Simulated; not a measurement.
**Charge state 0 of V_Na (site 2) in Na3BrO (Pm-3m)**

Aim: the structure, spin and electronic states of V_Na (site 2) in Na3BrO (Pm-3m) with charge 0. The model is a cell of 60 host atoms with 1 Na taken out.

Method: plane-wave PAW DFT, PBEsol and r2SCAN; relaxation and single points of a defect supercell.

This is a report of a sequence of runs, with most program output left out.

### Step 1. The structure

The cell holds 59 atoms: 35 Na, 12 Br and 12 O. Its edges and angles: a = 10.156 Å, b = 12.847 Å, c = 9.084 Å, α = 90.0°, β = 90.0°, γ = 108.4°. It derives from Na3BrO (space group Pm-3m). Nearest the centre at fractional (0.667, 0.417, 0.500): O15 at 2.27 Å, O29 at 2.27 Å, Na18 at 3.21 Å, Na3 at 3.21 Å, Br54 at 3.21 Å, Br26 at 3.21 Å, Na35 at 3.21 Å, Na50 at 3.21 Å.

As a file:

```xyz
59
Lattice="9.0841 4.5420 0.0000 -9.0841 9.0841 0.0000 0.0000 0.0000 9.0841" Properties=species:S:1:pos:R:3 pbc="T T T"
Na    0.0000    2.2710    2.2710
Na    4.5420    2.2710    2.2710
Na    4.5420    6.8130    2.2710
Na   -2.2710    4.5420    2.2710
Na    2.2710    4.5420    2.2710
Na    6.8130    4.5420    2.2710
Na   -2.2710    2.2710    0.0000
Na    2.2710    2.2710    0.0000
Na    2.2710    6.8130    0.0000
Br    0.0000    0.0000    0.0000
Br    0.0000    4.5420    0.0000
Br    4.5420    4.5420    0.0000
O    -2.2710    2.2710    2.2710
O     2.2710    2.2710    2.2710
O     2.2710    6.8130    2.2710
Na    0.0000    2.2710    6.8130
Na    4.5420    2.2710    6.8130
Na    4.5420    6.8130    6.8130
Na   -2.2710    4.5420    6.8130
Na    2.2710    4.5420    6.8130
Na    6.8130    4.5420    6.8130
Na   -2.2710    2.2710    4.5420
Na    2.2710    2.2710    4.5420
Br    0.0000    0.0000    4.5420
Br    0.0000    4.5420    4.5420
Br    4.5420    4.5420    4.5420
O    -2.2710    2.2710    6.8130
O     2.2710    2.2710    6.8130
O     2.2710    6.8130    6.8130
Na   -4.5420    6.8130    2.2710
Na    0.0000    6.8130    2.2710
Na    0.0000   11.3551    2.2710
Na   -6.8130    9.0841    2.2710
Na   -2.2710    9.0841    2.2710
Na    2.2710    9.0841    2.2710
Na   -6.8130    6.8130    0.0000
Na   -2.2710    6.8130    0.0000
Na   -2.2710   11.3551    0.0000
Br   -4.5420    4.5420    0.0000
Br   -4.5420    9.0841    0.0000
Br    0.0000    9.0841    0.0000
O    -6.8130    6.8130    2.2710
O    -2.2710    6.8130    2.2710
O    -2.2710   11.3551    2.2710
Na   -4.5420    6.8130    6.8130
Na    0.0000    6.8130    6.8130
Na    0.0000   11.3551    6.8130
Na   -6.8130    9.0841    6.8130
Na   -2.2710    9.0841    6.8130
Na    2.2710    9.0841    6.8130
Na   -6.8130    6.8130    4.5420
Na   -2.2710    6.8130    4.5420
Na   -2.2710   11.3551    4.5420
Br   -4.5420    4.5420    4.5420
Br   -4.5420    9.0841    4.5420
Br    0.0000    9.0841    4.5420
O    -6.8130    6.8130    6.8130
O    -2.2710    6.8130    6.8130
O    -2.2710   11.3551    6.8130
```

The host's dielectric constants go in as inputs: 3.26 for the electrons alone, 9.40 with the ions, from a response run on this crystal (DFPT, PBEsol) at that run's own cell.

The cell's shortest repeat is 9.1 Å.

Spin is on, and the cell's moment is fixed at 1 μB.

### Step 2. Relaxing the atoms, PBEsol

Random displacements of about 0.05 Å break the site symmetry at the start, so that the relaxation can reach a distorted minimum if there is one. Forces are taken at one point at (¼, ¼, ¼). The electron count is odd, so at least one spin is unpaired; this run locks the moment at 1 μB.

Input file q0_M1.relax/input.yaml:

```yaml
crystal:
  lattice:
    - [9.08406599, 4.54203299, 0.0]
    - [-4.54203299, 4.54203299, 0.0]
    - [0.0, 0.0, 4.54203299]
  atoms:
    - { symbol: Na, position: [0.16666667, 0.33333333, 0.5] }
    - { symbol: Na, position: [0.5, 0.0, 0.5] }
    - { symbol: Na, position: [0.83333333, 0.66666667, 0.5] }
    - { symbol: Na, position: [0.16666667, 0.83333333, 0.5] }
    - { symbol: Na, position: [0.5, 0.5, 0.5] }
    - { symbol: Na, position: [0.83333333, 0.16666667, 0.5] }
    - { symbol: Na, position: [0.0, 0.5, 0.0] }
    - { symbol: Na, position: [0.33333333, 0.16666667, 0.0] }
    - { symbol: Na, position: [0.66666667, 0.83333333, 0.0] }
    - { symbol: Br, position: [0.0, 0.0, 0.0] }
    - { symbol: Br, position: [0.33333333, 0.66666667, 0.0] }
    - { symbol: Br, position: [0.66666667, 0.33333333, 0.0] }
    - { symbol: O, position: [0.0, 0.5, 0.5] }
    - { symbol: O, position: [0.33333333, 0.16666667, 0.5] }
    - { symbol: O, position: [0.66666667, 0.83333333, 0.5] }
  supercell: [1, 2, 2]
  defects: [{ vacancy: 23 }]
basis:
  ecutwfc: 420
  xc_grid: 2
hamiltonian:
  xc: pbesol
kpoints:
  mp_grid: { grid: [1, 1, 1], shift: [0.25, 0.25, 0.25] }
magnetization:
  spin_polarized: true
  initial_magnetization: 1
  spin_locking: { lock_magnetization: hard }
scf:
  occupations: { method: fixed }
  max_iter: 60
output:
  forces: true
  charged_corrections: { epsilon: 3.26, static_epsilon: 9.4 }
relax:
  f_tol: 0.02
  max_steps: 80
  random_displacement: { amplitude: 0.05, seed: 6020 }
checkpoint:
  write: "../q0_M1.relax.run"
  compress: false
  write_wavefunctions: true
  write_every: 100000
```

Run with:

```bash
$ dft run input.yaml --threads 4 --pin off --max-ram 7536MiB --backend cpu --events-out ev --progress --plain --runs-dir out
```

Run time: 2.4 min. Hardware: 4 threads of Intel Xeon 6975P-C (Granite Rapids), shared host; peak memory 3.5 GiB.

The steps of the relaxation:

```csv
step,energy less that of the first step (eV),largest force component (eV/Å)
1,0.0000,0.9723
2,-0.3863,0.3367
3,-0.5469,0.0276
4,-0.5539,0.0081
```

The atoms that moved most (Å, from the sites as typed, ahead of the random displacement, the mean shift of all atoms taken out):

```csv
atom,dx,dy,dz,length
Na35,0.002,-0.023,0.182,0.183
Na20,-0.002,0.024,-0.180,0.181
Na18,-0.029,-0.002,-0.176,0.178
Na31,0.030,0.002,0.173,0.176
Na50,0.002,-0.024,-0.172,0.174
Na5,-0.002,0.025,0.172,0.174
Na3,-0.028,0.003,0.171,0.173
Na46,0.029,-0.003,-0.169,0.171
```

The largest force component ends at 0.0081 eV/Å, within the tolerance of 0.02 eV/Å. The energy fell by 0.55 eV, counted from the randomly displaced start.

Neighbours of the ideal centre at the end:

```csv
atom,distance (Å)
O29,2.383
O15,2.386
Na20,3.067
Na31,3.069
Na18,3.069
Na46,3.070
Na35,3.071
Na50,3.074
Na5,3.075
Na3,3.076
```

### Step 3. Single point on the relaxed structure

Defect states can disperse in a cell of this size, so the energy is taken again at a 2×2×2 shifted mesh, on the relaxed structure. This run also reports how far each state near the gap is spread, and the spin density at the nuclei.

The sampling is now a 2×2×2 shifted mesh.

Input file q0_M1.point/input.yaml:

```yaml
crystal:
  checkpoint: "../q0_M1.relax.run"
  host: checkpoint
basis:
  ecutwfc: 420
  xc_grid: 2
hamiltonian:
  xc: pbesol
kpoints:
  mp_grid: { grid: [2, 2, 2], shift: [0.5, 0.5, 0.5] }
magnetization:
  spin_polarized: true
  initial_magnetization: 1
  spin_locking: { lock_magnetization: hard }
scf:
  occupations: { method: fermi_dirac, width: 0.01 }
  max_iter: 60
output:
  forces: true
  eigenvalues: true
  charged_corrections:
    epsilon: 3.26
    static_epsilon: 9.4
    defect_position: [0.666667, 0.416667, 0.5]
  eigenstates: { localisation: true }
  populations: true
  efg: {}
checkpoint:
  read: "../q0_M1.relax.run"
  write: "../q0_M1.point.run"
  compress: false
  write_wavefunctions: false
  write_every: 100000
```

It took 2.9 min on 4 threads; peak memory 6.1 GiB; 10 min of CPU time.

Under PBEsol at a 2×2×2 shifted mesh the largest force component on this structure is 0.01 eV/Å.

States next to the filling edge at the first k-point, on the run's own zero (eigenstates.tsv). The participation number counts the atoms that a state is spread over, of 59; bands count from 0.

```csv
spin,band,energy (eV),occupation,participation,largest share on,share
down,229,3.203,1.00,13.9,O14,0.12
down,230,3.205,1.00,14.1,O28,0.11
down,231,3.223,1.00,11.6,O27,0.12
down,232,3.233,1.00,12.4,O43,0.13
down,233,3.268,0.99,16.1,O14,0.10
down,234,3.275,0.98,14.3,O44,0.10
down,235,3.341,0.07,4.2,O15,0.34
down,236,6.216,0.00,57.2,Na33,0.02
down,237,6.767,0.00,57.0,Br11,0.02
down,238,7.179,0.00,56.3,Br41,0.02
down,239,7.472,0.00,53.3,Na51,0.03
up,230,3.165,1.00,13.4,O14,0.12
up,231,3.170,1.00,12.6,O28,0.13
up,232,3.188,1.00,11.5,O42,0.11
up,233,3.196,1.00,12.0,O43,0.12
up,234,3.237,1.00,13.8,O28,0.10
up,235,3.244,1.00,14.2,O14,0.10
up,236,6.207,0.00,57.2,Na33,0.02
up,237,6.758,0.00,56.9,Br11,0.02
up,238,7.170,0.00,56.2,Br41,0.02
up,239,7.454,0.00,53.8,Na51,0.03
up,240,7.862,0.00,54.8,Br11,0.02
```

Valence electrons by atom (Löwdin), nearest atoms first, with the excess over far atoms of the same element, which can also hold differences between inequivalent host sites (the log counts sites from 0):

```csv
atom,distance from the centre (Å),electrons,excess
O29,2.38,7.104,-0.152
O15,2.39,7.104,-0.152
Na20,3.07,8.325,-0.012
Na31,3.07,8.324,-0.012
Na18,3.07,8.324,-0.012
Na46,3.07,8.324,-0.012
Na35,3.07,8.325,-0.012
Na50,3.07,8.325,-0.012
```

The largest moments in the atoms' spheres: O29 0.30, O15 0.30, O44 0.03, O59 0.03, O27 0.03, O43 0.03 μB.

Isotropic hyperfine couplings from the contact spin densities (Fermi contact term with core polarisation, no dipolar part), the largest:

```csv
atom,isotope,distance from the centre (Å),contact spin density (e/Å³),A (MHz)
Na9,23Na,4.54,-0.213,-37.3
Br41,79Br,5.56,-0.0838,-14.0
Br12,79Br,5.56,-0.0838,-14.0
Br39,79Br,5.57,-0.0825,-13.7
Br11,79Br,5.57,-0.0823,-13.7
Br26,79Br,3.28,-0.0524,-8.7
Br56,79Br,3.28,-0.0523,-8.7
Br25,79Br,3.28,-0.0516,-8.6
Br54,79Br,3.28,-0.0516,-8.6
Na18,23Na,3.07,-0.0417,-7.3
```

### Step 4. Single point on the relaxed structure, r2SCAN

r2SCAN on the same structure is run to see how far the result rests on the functional, though not on the errors that semilocal functionals share; the sampling changes too, to one point at (¼, ¼, ¼), so differences hold both changes. This run also reports how far each state near the gap is spread, and the spin density at the nuclei.

The sampling is now one point at (¼, ¼, ¼).

q0_M1.r2scan/input.yaml, as its differences from q0_M1.point/input.yaml of step 3:

```diff
@@ -4,8 +4,8 @@
 basis:
-  ecutwfc: 420
+  ecutwfc: 500
   xc_grid: 2
 hamiltonian:
-  xc: pbesol
+  xc: r2scan
 kpoints:
-  mp_grid: { grid: [2, 2, 2], shift: [0.5, 0.5, 0.5] }
+  mp_grid: { grid: [1, 1, 1], shift: [0.25, 0.25, 0.25] }
 magnetization:
@@ -28,4 +28,3 @@
 checkpoint:
-  read: "../q0_M1.relax.run"
-  write: "../q0_M1.point.run"
+  write: "../q0_M1.r2scan.run"
   compress: false
```

The job ended after 91 s (4 threads; peak memory 4.5 GiB).

Under r2SCAN at one point at (¼, ¼, ¼) the largest force component on this structure is 0.09 eV/Å.

Under r2SCAN at one point at (¼, ¼, ¼), the highest filled state is spin down, spread over 13 of 59 atoms, and the lowest empty one, 0.09 eV above it, is spin down, spread over 4 of 59 atoms.

The largest moments in the atoms' spheres: O29 0.37, O15 0.37, O44 0.02, O59 0.02, O27 0.02, O43 0.02 μB.

Isotropic hyperfine couplings from the contact spin densities (Fermi contact term with core polarisation, no dipolar part), the largest:

```csv
atom,isotope,distance from the centre (Å),contact spin density (e/Å³),A (MHz)
Na9,23Na,4.54,-0.284,-49.8
O29,17O,2.38,0.335,-30.1
O15,17O,2.39,0.334,-30.0
Br41,79Br,5.56,-0.0877,-14.6
Br12,79Br,5.56,-0.0876,-14.6
```

### Step 5. Results

| Property | Result |
| --- | --- |
| charge | 0 |
| total moment | 1.00 μB, locked in the input |
| energy gained in the first finished relaxation of this state as set up | 0.55 eV, from the randomly displaced start |
| largest displacement from the ideal sites (PBEsol) | 0.18 Å |
| atoms nearest to the centre (PBEsol) | O 2.38, O 2.39, Na 3.07, Na 3.07, Na 3.07, Na 3.07, Na 3.07, Na 3.07, Na 3.08, Na 3.08 Å |
| states at the filling edge (PBEsol, 2×2×2 shifted mesh) | filled in part |
| largest moment in an atom's sphere (PBEsol, 2×2×2 shifted mesh) | 0.30 μB on O29; 1 other comes within a tenth of that |
| highest filled state at the first k-point (r2SCAN, one point at (¼, ¼, ¼)) | spin down, spread over 13 of 59 atoms |
| lowest empty state at the first k-point (r2SCAN, one point at (¼, ¼, ¼)) | 0.09 eV above it, spin down, spread over 4 of 59 atoms |
| largest moment in an atom's sphere (r2SCAN, one point at (¼, ¼, ¼)) | 0.37 μB on O29; 1 other comes within a tenth of that |
| largest contact hyperfine coupling (r2SCAN, one point at (¼, ¼, ¼)) | -50 MHz (23Na, Na9) |

In words: At charge 0 the cell relaxes by 0.55 eV from its start (a figure that depends in part on that start) in its first finished relaxation; after the last one (PBEsol) atoms stand up to 0.18 Å from the ideal sites; at the first k-point (r2SCAN, one point at (¼, ¼, ¼)) the highest filled state is spread over 13 of 59 atoms and the lowest empty one lies 0.09 eV above it. The energy fell by 0.554 eV from the randomly displaced start; against the sites as typed, Na35 ends farthest off, by 0.18 Å, once the mean shift is taken out. Under PBEsol at a 2×2×2 shifted mesh, some levels at the filling edge are filled in part, under a smearing of 0.01 eV. Limits (PBEsol results): PBEsol makes the gap too small and tends to spread out bound carriers.

[Logs are printed without paths, hosts, clocks, repeated set-up lines and the standing remarks that a program may print on its own settings, such as how far it seeks lower states.]

[Hosts, paths, dates, database ids (printed as entryN), source tags and the programs' standing remarks are cut or masked in the printed files.]

[A defect's name tells the site on which it was built; relaxed atoms can leave that site.]

[For some hosts the program warned that the k-mesh of the response run may be too coarse for force constants and the static dielectric constant; such warnings are not shown here.]
